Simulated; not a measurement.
## C (Fd-3m, 2 atoms in the cell): ε∞ against volume, fitted and tested on a withheld row

System: C (Fd-3m, 2 atoms in the cell), 2 C in the cell. From the study “C (Fd-3m, 2 atoms in the cell): zone-centre modes under pressure”.

Method: DFT LDA, scalar-relativistic, plane waves, PAW; PAW set soft_1. Settings shared by all rows: cutoff 420 eV. The PAW files were made for PBE; the program adapts parts of them to the functional of the run, but their partial waves stay those of PBE, an approximation that was not tested in this session. Only the zone centre was solved, so an instability at another wavevector cannot show here.

Each row is one cell with its response, relaxed at fixed volume as far as symmetry leaves anything free; energies are extrapolated to zero smearing, and E0 is that at rest; shape and atoms are relaxed in each cell where symmetry leaves them free.

The table, with one value held back:

| volume (Å³/atom) | ε∞ |
| --- | --- |
| 4.9547 | 5.6360 |
| 5.0648 | 5.6598 |
| 5.1749 | 5.6845 |
| 5.285 | 5.7101 |
| 5.3951 | ? |
| 5.4502 | 5.7501 |
| 5.5052 | 5.7639 |
| 5.6153 | 5.7923 |
| 5.7254 | 5.8217 |
| 5.8355 | 5.8521 |

**Question.** What ε∞ should the row at volume = 5.3951 Å³/atom hold? Fit a suitable law to the other rows.

**Law.** No simple law fixes how ε∞ follows the volume; over a few percent its logarithm is smooth, so a cubic in u = ln(V/5.4502) is fitted. In symbols, ln ε∞ = c0 + c1 u + c2 u² + c3 u³.

**Fit.** Least squares on 9 rows gives c0 = 1.74919, c1 = 0.236355, c2 = 0.29964 and c3 = 0.211486.

| volume (Å³/atom) | ln ε∞ | computed | fit | computed − fit |
| --- | --- | --- | --- | --- |
| 4.9547 | 1.7292 | 5.6360 | 5.63615 | -0.00015 |
| 5.0648 | 1.7334 | 5.6598 | 5.65978 | 0.00002 |
| 5.1749 | 1.7377 | 5.6845 | 5.68434 | 0.00016 |
| 5.285 | 1.7422 | 5.7101 | 5.70985 | 0.00025 |
| 5.4502 | 1.7492 | 5.7501 | 5.74994 | 0.00016 |
| 5.5052 | 1.7516 | 5.7639 | 5.76378 | 0.00012 |
| 5.6153 | 1.7565 | 5.7923 | 5.79222 | 0.00008 |
| 5.7254 | 1.7616 | 5.8217 | 5.82166 | 0.00004 |
| 5.8355 | 1.7668 | 5.8521 | 5.85210 | 0.00000 |

At u = 0 the slope d ln ε∞ / d ln V is 0.236, so ε∞ rises as the cell expands.

**Prediction.** At volume = 5.3951 Å³/atom, the fit gives ln ε∞ = 1.7468, so the law predicts 5.73633. The computed value is 5.7365, 0.00017 above the prediction (under 0.1 % of it). The row lies between fitted rows, so this is an interpolation.

Measured cost of this study's runs, whether or not they are used above (LDA, C, 2 atoms, cutoff 420 eV), all on 4 threads of AMD EPYC 7B13 (Zen 3), shared host:

| run | k-mesh | runs | wall time |
| --- | --- | --- | --- |
| cell relaxation | 10×10×10 | 1 | 0.67 s |
| cell relaxation | 12×12×12 | 2 | 0.48 to 0.58 s each |
| DFPT phonons and Raman tensors | 12×12×12 | 1 | 21 s |
| SCF | 12×12×12 | 9 | 0.25 to 0.27 s each |
| DFPT phonons | 12×12×12 | 9 | 4.7 to 5.1 s each |

[Hosts, paths, dates, database ids (printed as entryN), source tags and the programs' standing remarks are cut or masked in the printed files.]
